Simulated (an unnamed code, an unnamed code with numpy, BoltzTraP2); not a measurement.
## Al2O3 (Corundum): electron mobility, acoustic against temperature, fitted and tested on a withheld row

System: Al2O3 (Corundum), 4 Al and 6 O in the cell, space group R-3c. Cell as run: a = 5.130, b = 5.130, c = 5.130 Å, angles 55.3, 55.3, 55.3°, 10 atoms. From the study “Al2O3 (Corundum): polar coupling, polarons and model mobilities”.

Method: DFT LDA, scalar-relativistic, plane waves, PAW (unnamed code). Settings shared by all rows: cutoff 420 eV. The relaxation-time mobilities include in-scattering, computed again from the inputs after a first pass without it. The continuum model cannot tell whether a carrier traps itself on a few atoms, as holes do in many halides and oxides. Two models stand side by side: the polaron model dresses the carrier and counts polar modes alone, while the relaxation-time model keeps the bare mass and adds acoustic and impurity scattering, so their mobilities need not agree. Hellwarth's formula also reads low where kT is well under the phonon energy, by about 3kT/2ħω. These are closed-form models on parabolic, isotropic bands, good for trends.

Models at n = N_ionised = 1e16 cm^-3; no intervalley or optical deformation scattering.

The table, with one value held back:

```csv
temperature (K),"electron mobility, acoustic (cm²/Vs)"
100,13300
150,7260
200,4710
300,2570
400,1670
500,?
700,720
```

Choose a law, fit it, and give the withheld electron mobility, acoustic (temperature = 500 K).

**Law.** Phonon-limited mobilities often follow a power of the temperature over a limited range, a straight line of ln μ against ln T. Only rows from 200 K up are used. In symbols, ln μ = c0 + c1 ln T, with electron mobility, acoustic in cm²/Vs.

**Fit.** Least squares on 4 rows: the means are 5.88617 for ln T and 7.57725 for ln μ; the sums about the means are Sxx = 0.832076 and Sxy = -1.24753. So c1 = Sxy/Sxx = -1.4993 and c0 = 7.57725 − c1 × 5.88617 = 16.402.

```csv
temperature (K),ln T,ln μ,computed,fit,computed − fit
200,5.2983,8.4574,4710,4713.8,-3.8
300,5.7038,7.8517,2570,2566.5,3.5
400,5.9915,7.4206,1670,1667.3,2.7
700,6.5511,6.5793,720,720.5,-0.5
```

The exponent is c1 = -1.5, so μ goes as T^-1.5 over this range. This recovers the T^(−3/2) law that the deformation-potential formula has built in.

**Prediction.** At temperature = 500 K, ln T = 6.2146, the fit gives ln μ = 7.0845, so the law predicts 1193.3 cm²/Vs. The computed value is 1190 cm²/Vs, 3.3 below the prediction (0.3 % of it). The row lies between fitted rows, so this is an interpolation.

Wall times in the study that this comes from, which may hold more runs than are used here (LDA, Al2O3, 10 atoms), all on 4 threads of Arm Neoverse N1, shared host:

| program | run | k-mesh | cutoff | dense mesh | runs | wall time |
| --- | --- | --- | --- | --- | --- | --- |
| unnamed code | SCF | 6×6×6 | 420 eV | – | 1 | 3.1 s |
| unnamed code | relaxation of atoms | 6×6×6 | 420 eV | – | 1 | 10 s |
| unnamed code | SCF, dense-mesh levels and bands, from a saved state | 6×6×6 | 420 eV | 12×12×12 | 1 | 14 s |
| unnamed code | SCF and states at listed k-points, from a saved state | 6×6×6 | 420 eV | – | 1 | 11 s |
| BoltzTraP2 | BoltzTraP2 interpolation and integration | – | – | 12×12×12 | 1 | 9.1 s |
| unnamed code | relaxation of atoms and states at listed k-points | 6×6×6 | 420 eV | – | 6 | 7.2 to 20 s each |
| unnamed code | DFPT phonons | 6×6×6 | 420 eV | – | 1 | 2.6 min |

[Launcher and loader lines and one remark on files are left out of these logs.]

[Logs are printed without paths, hosts, clocks, repeated set-up lines and the standing remarks that a program may print on its own settings, such as how far it seeks lower states.]

[Hosts, paths, dates, database ids (printed as entryN), source tags and the programs' standing remarks are cut or masked in the printed files.]
